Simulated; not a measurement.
# Collinear magnetic orders of hypothetical LiCoI3, part 2 of 2

Does hypothetical LiCoI3 prefer parallel or opposed moments?

Plane-wave spin-polarised DFT; first run at LDA with U = 3.5 eV on Co d; each input names its own settings.

So far: Starting point; A first, coarse relaxation; Relaxation.

In doubt: couplings from runs with rigid moments are approximate, which bears on exchange couplings and what follows from them.

## Step 4: Start 1: ferro +

Level of this step: LDA with U = 3.5 eV on Co d; plane-wave spin-polarised DFT, collinear, default PAW files, self-consistent single point.

The first start has every moment pointing the same way.

input.yaml reads:

```yaml
crystal:
  lattice:
    - [5.28030311, 0.0, 0.0]
    - [0.0, 5.28030311, 0.0]
    - [0.0, 0.0, 5.27911803]
  atoms:
    - { symbol: Li, position: [0.5, 0.5, 0.5] }
    - { symbol: Co, position: [0.0, 0.0, 0.0], spin: 3.0 }
    - { symbol: I, position: [0.0, 0.0, 0.5] }
    - { symbol: I, position: [0.0, 0.5, 0.0] }
    - { symbol: I, position: [0.5, 0.0, 0.0] }
magnetization:
  spin_polarized: true
kpoints:
  mp_grid: { grid: [6, 6, 6] }
hamiltonian:
  xc: lda
  hubbard: { sites: [{ species: Co, l: d, u_eff: 3.5 }] }
scf:
  occupations: { method: fermi_dirac, width: 0.05 }
checkpoint:
  write: ground.run
  compress: false
  write_wavefunctions: false
  write_every: 100000
```

Command:

```sh
$ dft run input.yaml --threads 2 --pin off --max-ram 5120MiB --backend cpu --events-out ev --progress --plain --runs-dir out
```

Numbers of over 12 decimals in the logs are rounded to 6 here.

The program printed:

```text
[...]
Crystal: 5 atoms, lattice volume = 147.190 Å³
Basis set: ecut = 420 eV, 2897 PW (Γ)
Bands: 45, of which v1, the nominal top of the filled ones, is band 36 counted from 1 (35 counted from 0)
Symmetry: 16 space group operations
[...]
k-points: 40 of 216
[...]
Starting moments: Σ|m| = 3 μB on 1 of 5 sites
[...]
SCF iter   1: F=—  HF=-27341.042819 eV  |F-HF|=—  |Δ(HF+E_count)|=         —  Δρ=2.31e-1 (↑3.55e-2 ↓2.31e-1)  dr2=9.33e1  dr2_m=1.34e1  M=0.478 μB ∫|m|=0.523 μB  β_m=0.30  ethr=3.10e-3  ⟨swp⟩=8.6  Hψ=16736  notcnv=0  defer=21
[...]
SCF iter  16: F=—  HF=-27331.261593 eV  |F-HF|=—  |Δ(HF+E_count)|=   7.71e-3  Δρ=4.25e-3 (↑4.25e-3 ↓2.69e-3)  dr2=3.31e-3  dr2_m=1.62e-2  M=1.270 μB ∫|m|=1.784 μB  β_m=0.30  ethr=2.48e-6  ⟨swp⟩=2.0  Hψ=5543  notcnv=0  defer=199
[...]
spin-set hold released at iteration 16 (site moments' squared step at or under half its running peak, from the soft ceiling on): the magnetisation degrees of freedom join the quasi-Newton model from the next iteration; the mixer history was flushed
SCF iter  17: F=—  HF=-27331.265402 eV  |F-HF|=—  |Δ(HF+E_count)|=   3.81e-3  Δρ=2.70e-3 (↑2.70e-3 ↓2.63e-3)  dr2=2.42e-4  dr2_m=9.59e-3  M=1.261 μB ∫|m|=1.782 μB  β_m=0.65  ethr=2.48e-6  ⟨swp⟩=2.0  Hψ=5211  notcnv=0  defer=199
[...]
SCF iter  23: F=-27331.270234 eV  HF=-27331.270234 eV  |F-HF|=2.60e-8  |Δ(HF+E_count)|=   1.19e-7  Δρ=3.54e-6 (↑2.42e-6 ↓3.54e-6)  dr2=7.12e-8  dr2_m=4.51e-9  M=1.234 μB ∫|m|=1.776 μB  ethr=1.41e-10  ⟨swp⟩=2.0  Hψ=9336  notcnv=0
SCF 1 converged in 23 iterations: F = -27331.270234 eV  dr2 = 7.12e-8
[...]
Symmetry: 1 space group operations
k-points: 112 of 216 (time reversal used)
SCF iter   1: F=—  HF=-27341.022458 eV  |F-HF|=—  |Δ(HF+E_count)|=         —  Δρ=2.34e-1 (↑3.19e-2 ↓2.34e-1)  dr2=9.33e1  dr2_m=1.44e1  M=0.434 μB ∫|m|=0.452 μB  β_m=0.30  ethr=3.10e-3  ⟨swp⟩=8.7  Hψ=47070  notcnv=0  defer=73
[...]
SCF iter  20: F=-27331.270234 eV  HF=-27331.270234 eV  |F-HF|=3.77e-9  |Δ(HF+E_count)|=   9.16e-8  Δρ=1.24e-6 (↑1.24e-6 ↓9.04e-7)  dr2=4.73e-9  dr2_m=4.12e-11  M=1.234 μB ∫|m|=1.776 μB  ethr=4.24e-11  ⟨swp⟩=1.0  Hψ=30337  notcnv=0
SCF 2 converged in 20 iterations: F = -27331.270234 eV  dr2 = 4.73e-9
an SCF from ferromagnetic starting moments (0.00, 3.00, 0.00, 0.00, 0.00 Bohr magnetons, atom by atom) closed no lower than the state that the run had reached (-0.00 meV in free energy), which stands; the SCF set out from the atoms and, under a Hubbard term, can stand on another filling of the shells than the run's state, so that by this SCF it is not known whether that order lies lower
Symmetry: 8 space group operations
k-points: 44 of 216
[...]
SCF iter   4: F=-27331.270234 eV  HF=-27331.270234 eV  |F-HF|=3.58e-8  |Δ(HF+E_count)|=   1.57e-6  Δρ=3.76e-6 (↑3.76e-6 ↓2.79e-6)  dr2=4.31e-8  dr2_m=7.85e-10  M=1.234 μB ∫|m|=1.776 μB  ethr=1.41e-10  ⟨swp⟩=2.1  Hψ=9410  notcnv=0
SCF 3 converged in 4 iterations: F = -27331.270234 eV  dr2 = 4.31e-8
an SCF along what the orbitals of the run's state read of its open shells (or to have them read: on a GPU, or by another smearing), with 8 of the crystal's symmetry operations given up (44 k-points in place of 40), reached no lower state that the run goes on to. This is no proof of a minimum
SCF converged after 23 iterations
Magnetization: 1.2342 μB (36.1171 up, 34.8829 down)
Absolute magnetization: 1.7781 μB (∫|ρ↑−ρ↓|, with the PAW one-centre terms)
[...]
Per-site moments (μB) at R_I (Å): [(-0.0018156, 1.539994), (1.475322, 1.088818), (-0.056369, 1.088818), (-0.056395, 1.089063), (-0.056395, 1.089063)]
Free energy (F): -27331.270234 eV
[...]
Internal energy: -27331.247696 eV  (E = F + TS)
E sigma→0 (E₀):  -27331.258965 eV
Entropy (-TS):   -0.022538 eV (-4.508 meV/atom)
Fermi energy:    6.260834 eV
[...]
Occupation matrices written to <dir>
```

The job ended after 3.5 min (2 threads of Arm Neoverse V2, shared host; peak memory 1.5 GiB).

Reading the cycles: dr2 is the Hartree energy of the density residual (eV), the measure of convergence; HF is the Harris–Foulkes estimate of the energy, which meets the free energy F at convergence.

Site moment by atom:

| atom | site moment (μB) |
| --- | --- |
| Li1 | 0.00 |
| Co2 | 1.48 |
| I3 | -0.06 |
| I4 | -0.06 |
| I5 | -0.06 |

The run ends ferromagnetic, with moments up to 1.48 μB.

## Step 5: Start 2: antiferro q=(0,0,1/2) +−

Wavevectors q are in fractions of the reciprocal vectors of the first cell as typed.

Now an order with opposed moments, at the same cutoff and smearing.

The shells start from the occupation matrices of the lowest run so far, in the hope that the orders share one orbital state.

The cell is doubled to 10 atoms to hold this order.

input.yaml reads:

```yaml
crystal:
  lattice:
    - [5.28030311, 0.0, 0.0]
    - [0.0, 5.28030311, 0.0]
    - [0.0, 0.0, 10.55823606]
  atoms:
    - { symbol: Li, position: [0.5, 0.5, 0.25] }
    - { symbol: Li, position: [0.5, 0.5, 0.75] }
    - { symbol: Co, position: [0.0, 0.0, 0.0], spin: 3.0 }
    - { symbol: Co, position: [0.0, 0.0, 0.5], spin: -3.0 }
    - { symbol: I, position: [0.0, 0.0, 0.25] }
    - { symbol: I, position: [0.0, 0.0, 0.75] }
    - { symbol: I, position: [0.0, 0.5, 0.0] }
    - { symbol: I, position: [0.0, 0.5, 0.5] }
    - { symbol: I, position: [0.5, 0.0, 0.0] }
    - { symbol: I, position: [0.5, 0.0, 0.5] }
magnetization:
  spin_polarized: true
kpoints:
  mp_grid: { grid: [6, 6, 3] }
hamiltonian:
  xc: lda
  hubbard:
    occupation_matrices:
      a1_more:
        matrix:
          - [0.8773, 0.0, 0.0, 0.0, 0.0]
          - [0.0, 0.9858, 0.0, 0.0, 0.0]
          - [0.0, 0.0, 0.9858, 0.0, 0.0]
          - [0.0, 0.0, 0.0, 0.8774, 0.0]
          - [0.0, 0.0, 0.0, 0.0, 0.9858]
      a1_less:
        matrix:
          - [0.1468, 0.0, 0.0, 0.0, 0.0]
          - [0.0, 0.9777, 0.0, 0.0, 0.0]
          - [0.0, 0.0, 0.9777, 0.0, 0.0]
          - [0.0, 0.0, 0.0, 0.1466, 0.0]
          - [0.0, 0.0, 0.0, 0.0, 0.9777]
    sites:
      - { site: 2, l: d, u_eff: 3.5, starting_ns: [{ spin: up, occupation_matrix: a1_more }, { spin: down, occupation_matrix: a1_less }] }
      - { site: 3, l: d, u_eff: 3.5, starting_ns: [{ spin: up, occupation_matrix: a1_less }, { spin: down, occupation_matrix: a1_more }] }
scf:
  occupations: { method: fermi_dirac, width: 0.05 }
  lower_state_search: "off"
checkpoint:
  write: ground.run
  compress: false
  write_wavefunctions: false
  write_every: 100000
```

The program printed:

```text
[...]
Crystal: 10 atoms, lattice volume = 294.381 Å³
Basis set: ecut = 420 eV, 5771 PW (Γ)
Bands: 89, of which v1, the nominal top of the filled ones, is band 71 counted from 1 (70 counted from 0)
Symmetry: 16 space group operations
[...]
k-points: 20 of 108
[...]
Starting moments: Σ|m| = 6 μB on 2 of 10 sites
Starting magnetic order: antiferromagnet; a translation exchanges its spin sublattices: spin-degenerate at every k-point
[...]
SCF iter   1: F=—  HF=-54683.345675 eV  |F-HF|=—  |Δ(HF+E_count)|=         —  Δρ=1.63e-1 (↑1.63e-1 ↓1.63e-1)  dr2=1.81e2  dr2_m=2.60e1  M=0.000 μB ∫|m|=0.857 μB  β_m=0.30  ethr=3.10e-3  ⟨swp⟩=7.7  Hψ=7898  notcnv=0  defer=57
[...]
SCF iter   9: F=—  HF=-54662.304152 eV  |F-HF|=—  |Δ(HF+E_count)|=   2.27e-3  Δρ=7.01e-4 (↑7.01e-4 ↓7.01e-4)  dr2=2.39e-3  dr2_m=5.67e-4  M=0.000 μB ∫|m|=3.308 μB  β_m=0.30  ethr=2.84e-6  ⟨swp⟩=2.0  Hψ=2947  notcnv=0  defer=222
[...]
spin-set hold released at iteration 9 (site moments contracting): the magnetisation degrees of freedom join the quasi-Newton model from the next iteration; the mixer history was flushed
SCF iter  10: F=—  HF=-54662.305247 eV  |F-HF|=—  |Δ(HF+E_count)|=   1.09e-3  Δρ=6.43e-4 (↑6.43e-4 ↓6.43e-4)  dr2=1.86e-3  dr2_m=5.71e-4  M=0.000 μB ∫|m|=3.304 μB  β_m=0.65  ethr=1.68e-6  ⟨swp⟩=2.0  Hψ=3016  notcnv=0  defer=222
[...]
SCF iter  18: F=-54662.307457 eV  HF=-54662.307457 eV  |F-HF|=1.04e-8  |Δ(HF+E_count)|=   8.27e-8  Δρ=1.51e-6 (↑1.51e-6 ↓1.51e-6)  dr2=2.04e-8  dr2_m=1.13e-9  M=0.000 μB ∫|m|=3.291 μB  ethr=7.04e-11  ⟨swp⟩=2.0  Hψ=4010  notcnv=0
SCF 1 converged in 18 iterations: F = -54662.307457 eV  dr2 = 2.04e-8
[...]
SCF converged after 18 iterations
Magnetization: 0.0000 μB (71.0000 up, 71.0000 down)
Absolute magnetization: 3.2926 μB (∫|ρ↑−ρ↓|, with the PAW one-centre terms)
[...]
Per-site moments (μB) at R_I (Å): [(-1.4554966767271155e-17, 1.539994), (1.5260183038305146e-17, 1.539994), (1.429800, 1.088818), (-1.429800, 1.088818), (-3.0395645663252703e-17, 1.088818), (3.1918014373050075e-16, 1.088818), (-0.033257, 1.089063), (0.033257, 1.089063), (-0.033257, 1.089063), (0.033257, 1.089063)]
Free energy (F): -54662.307457 eV
[...]
Internal energy: -54662.271898 eV  (E = F + TS)
E sigma→0 (E₀):  -54662.289678 eV
Entropy (-TS):   -0.035559 eV (-3.556 meV/atom)
Fermi energy:    6.307132 eV
[...]
--- Specified on-site occupations, and those of the state reported ---
  electrons in the specified blocks: 15.8772 specified, 15.8947 found
  site 2 (l=d) ↓: largest change of an orbital's occupation 0.0241; electrons 3.2265 specified, 3.2502 found; spectral distance 0.0244
  site 3 (l=d) ↑: largest change of an orbital's occupation 0.0241; electrons 3.2265 specified, 3.2502 found; spectral distance 0.0244
[...]
Occupation matrices written to <dir>
```

Elapsed: 23 s, on 2 threads; peak memory 1.2 GiB.

Site moment by atom:

| atom | site moment (μB) |
| --- | --- |
| Li1 | 0.00 |
| Li2 | 0.00 |
| Co3 | 1.43 |
| Co4 | -1.43 |
| I5 | 0.00 |
| I6 | 0.00 |
| I7 | -0.03 |
| I8 | 0.03 |
| I9 | -0.03 |
| I10 | 0.03 |

The run ends antiferromagnetic, with moments up to 1.43 μB, 23.3 meV an atom above the first run in free energy.

## Step 6: Order 3, typed as antiferro q=(1/2,1/2,1/2) +−

The density is converged from the given moments; the state reached depends on that start.

To compare like with like, the orbital state of the lowest run so far is carried over.

The cell is doubled to 10 atoms to hold this order.

This run holds the same structure in another cell (a 5.280 → 10.561 Å, b 5.280 → 7.467 Å, c 10.558 → 7.467 Å, α 90.0 → 60.0°, β 90.0 → 45.0°, γ 90.0 → 45.0°).

input.yaml, the sections that differ from step 5:

```yaml
crystal:
  lattice:
    - [10.56060622, 0.0, 0.0]
    - [5.28030311, 5.28030311, 0.0]
    - [5.28030311, 0.0, 5.27911803]
  atoms:
    - { symbol: Li, position: [0.75, 0.5, 0.5] }
    - { symbol: Li, position: [0.25, 0.5, 0.5] }
    - { symbol: Co, position: [0.0, 0.0, 0.0], spin: 3.0 }
    - { symbol: Co, position: [0.5, 0.0, 0.0], spin: -3.0 }
    - { symbol: I, position: [0.75, 0.0, 0.5] }
    - { symbol: I, position: [0.25, 0.0, 0.5] }
    - { symbol: I, position: [0.75, 0.5, 0.0] }
    - { symbol: I, position: [0.25, 0.5, 0.0] }
    - { symbol: I, position: [0.25, 0.0, 0.0] }
    - { symbol: I, position: [0.75, 0.0, 0.0] }
kpoints:
  mp_grid: { grid: [3, 6, 6] }
# magnetization, hamiltonian, scf, checkpoint: as in step 5
```

The program printed:

```text
[...]
Crystal: 10 atoms, lattice volume = 294.381 Å³
Basis set: ecut = 420 eV, 5769 PW (Γ)
Bands: 89, of which v1, the nominal top of the filled ones, is band 71 counted from 1 (70 counted from 0)
Symmetry: 16 space group operations
[...]
k-points: 20 of 108
[...]
Starting moments: Σ|m| = 6 μB on 2 of 10 sites
[...]
Free energy (F): -54661.940035 eV
[...]
Internal energy: -54661.874554 eV  (E = F + TS)
E sigma→0 (E₀):  -54661.907294 eV
Entropy (-TS):   -0.065481 eV (-6.548 meV/atom)
Fermi energy:    6.300150 eV
[...]
--- Specified on-site occupations, and those of the state reported ---
  electrons in the specified blocks: 15.8772 specified, 15.9540 found
[...]
Occupation matrices written to <dir>
[key lines of the parts left out:]
SCF converged after 26 iterations
Magnetization: 0.0000 μB (71.0000 up, 71.0000 down)
```

It took 36 s on 2 threads; peak memory 1.2 GiB; 72 s of CPU time.

Site moment by atom:

| atom | site moment (μB) |
| --- | --- |
| Li1 | 0.00 |
| Li2 | 0.00 |
| Co3 | 1.41 |
| Co4 | -1.41 |
| I5 | 0.00 |
| I6 | 0.00 |
| I7 | 0.00 |
| I8 | 0.00 |
| I9 | 0.00 |
| I10 | 0.00 |

The run ends antiferromagnetic, with moments up to 1.41 μB, 60.0 meV an atom above the first run in free energy.

## Step 7: Run 4 (antiferro q=(0,1/2,1/2) +−)

A self-consistent run from these starting moments shows which magnetic state they lead to.

The shells start from the occupation matrices of the lowest run so far, in the hope that the orders share one orbital state.

The cell is doubled to 10 atoms to hold this order.

This run holds the same structure in another cell (a 10.561 → 5.280 Å, b 7.467 → 10.561 Å, α 60.0 → 45.0°, β 45.0 → 90.0°, γ 45.0 → 90.0°).

input.yaml, the sections that differ from step 6:

```yaml
crystal:
  lattice:
    - [5.28030311, 0.0, 0.0]
    - [0.0, 10.56060622, 0.0]
    - [0.0, 5.28030311, 5.27911803]
  atoms:
    - { symbol: Li, position: [0.5, 0.0, 0.5] }
    - { symbol: Li, position: [0.5, 0.5, 0.5] }
    - { symbol: Co, position: [0.0, 0.0, 0.0], spin: 3.0 }
    - { symbol: Co, position: [0.0, 0.5, 0.0], spin: -3.0 }
    - { symbol: I, position: [0.0, 0.75, 0.5] }
    - { symbol: I, position: [0.0, 0.25, 0.5] }
    - { symbol: I, position: [0.0, 0.25, 0.0] }
    - { symbol: I, position: [0.0, 0.75, 0.0] }
    - { symbol: I, position: [0.5, 0.0, 0.0] }
    - { symbol: I, position: [0.5, 0.5, 0.0] }
kpoints:
  mp_grid: { grid: [6, 3, 6] }
# magnetization, hamiltonian, scf, checkpoint: as in step 6
```

The program printed:

```text
[...]
Crystal: 10 atoms, lattice volume = 294.381 Å³
Basis set: ecut = 420 eV, 5761 PW (Γ)
Bands: 89, of which v1, the nominal top of the filled ones, is band 71 counted from 1 (70 counted from 0)
Symmetry: 8 space group operations
[...]
k-points: 32 of 108
[...]
Starting moments: Σ|m| = 6 μB on 2 of 10 sites
[...]
Free energy (F): -54662.138953 eV
[...]
Internal energy: -54662.090600 eV  (E = F + TS)
E sigma→0 (E₀):  -54662.114777 eV
Entropy (-TS):   -0.048352 eV (-4.835 meV/atom)
Fermi energy:    6.283589 eV
[...]
--- Specified on-site occupations, and those of the state reported ---
  electrons in the specified blocks: 15.8772 specified, 15.9216 found
[...]
Occupation matrices written to <dir>
[key lines of the parts left out:]
SCF converged after 17 iterations
Magnetization: 0.0000 μB (71.0000 up, 71.0000 down)
```

The job ended after 41 s (2 threads; peak memory 1.5 GiB; 80 s of CPU time).

The run ends antiferromagnetic, with moments up to 1.42 μB, 40.2 meV an atom above the first run in free energy.

## Step 8: Energies of the orders

Lowest of the starts tried; no proof of the ground state. Ranking, by row:

| typed order | final state | order kept | energy over the lowest (meV an atom) | energy (meV a magnetic atom) | largest moment (μB) | net moment (μB a cell) | atoms |
| --- | --- | --- | --- | --- | --- | --- | --- |
| ferro + | ferromagnetic | yes | 0 | 0 | 1.475 | 1.234 | 5 |
| antiferro q=(0,0,1/2) +- | antiferromagnetic | yes | 23.3 | 116.5 | 1.43 | 0 | 10 |
| antiferro q=(0,1/2,1/2) +- | antiferromagnetic | yes | 40.15 | 200.8 | 1.418 | 0 | 10 |
| antiferro q=(1/2,1/2,1/2) +- | antiferromagnetic | yes | 60.04 | 300.2 | 1.411 | 0 | 10 |

## Step 9: Check by the couplings

Couplings from a run on the lowest state (rigid moments), for some of the shells:

| pair | distance (Å) | mean J (meV) | range within the shell (meV) |
| --- | --- | --- | --- |
| Co–Co | 5.28 | 15.8 | 0.0068 |
| Co–Co | 7.47 | 1.08 | 0 |
| Co–Co | 9.15 | 0.0163 | 0 |

With E = −Σ J e·e over ordered pairs, summed pair by pair out to 10.56 Å, the orders cost (meV a magnetic atom):

| typed order | self-consistent | from the couplings |
| --- | --- | --- |
| ferro + | 0.0 | 0.0 |
| antiferro q=(0,0,1/2) +- | 116.5 | 80.8 |
| antiferro q=(0,1/2,1/2) +- | 200.8 | 143.8 |
| antiferro q=(1/2,1/2,1/2) +- | 300.2 | 190.0 |

## Step 10: Summary of results

- lowest state found: ferromagnetic (typed ferro +)
- largest site moment in that state: 1.48 μB
- net moment a cell in that state: 1.23 μB
- next state: antiferromagnetic, 117 meV a magnetic atom higher

**Reading.** Of the runs that finished, the ferromagnetic state from the start «ferro +» lies lowest, with moments up to 1.48 μB, 117 meV a magnetic atom below the next, an antiferromagnetic state. The moments on Co change by no more than 5 % between the orders, so they keep their size. The couplings rank the orders as the self-consistent runs do; the largest miss is 110 meV, on an order at 300 meV. Over both relaxations the volume changed by +84.9 %. The shortest Co–Co distance went from 4.14 to 5.28 Å.

Caveats: Only free energies at a smearing of 0.05 eV are compared; with states at the Fermi level the differences shift at zero width. Only the starts of this study were tried, which is no proof of the ground state: further patterns and wavevectors are not in the ranking. This state has no gap, for one spin at least. Whether the real crystal is a metal was not checked: correlation or a distortion that this level or cell lacks can open a gap in such compounds, and a U can create order in a metal. The compound is invented; its stability against other structures was not tested.

[Logs and program files are shortened in this print: banners, set-up blocks, solver, clock and traceback lines can be left out without a mark of their own.]

[Logs are printed without paths, hosts, clocks, repeated set-up lines and the standing remarks that a program may print on its own settings, such as how far it seeks lower states.]

[Hosts, paths, dates, database ids (printed as entryN), source tags and the programs' standing remarks are cut or masked in the printed files.]

[Where a cell is said to come from a database of computed structures, the database is the Materials Project.]
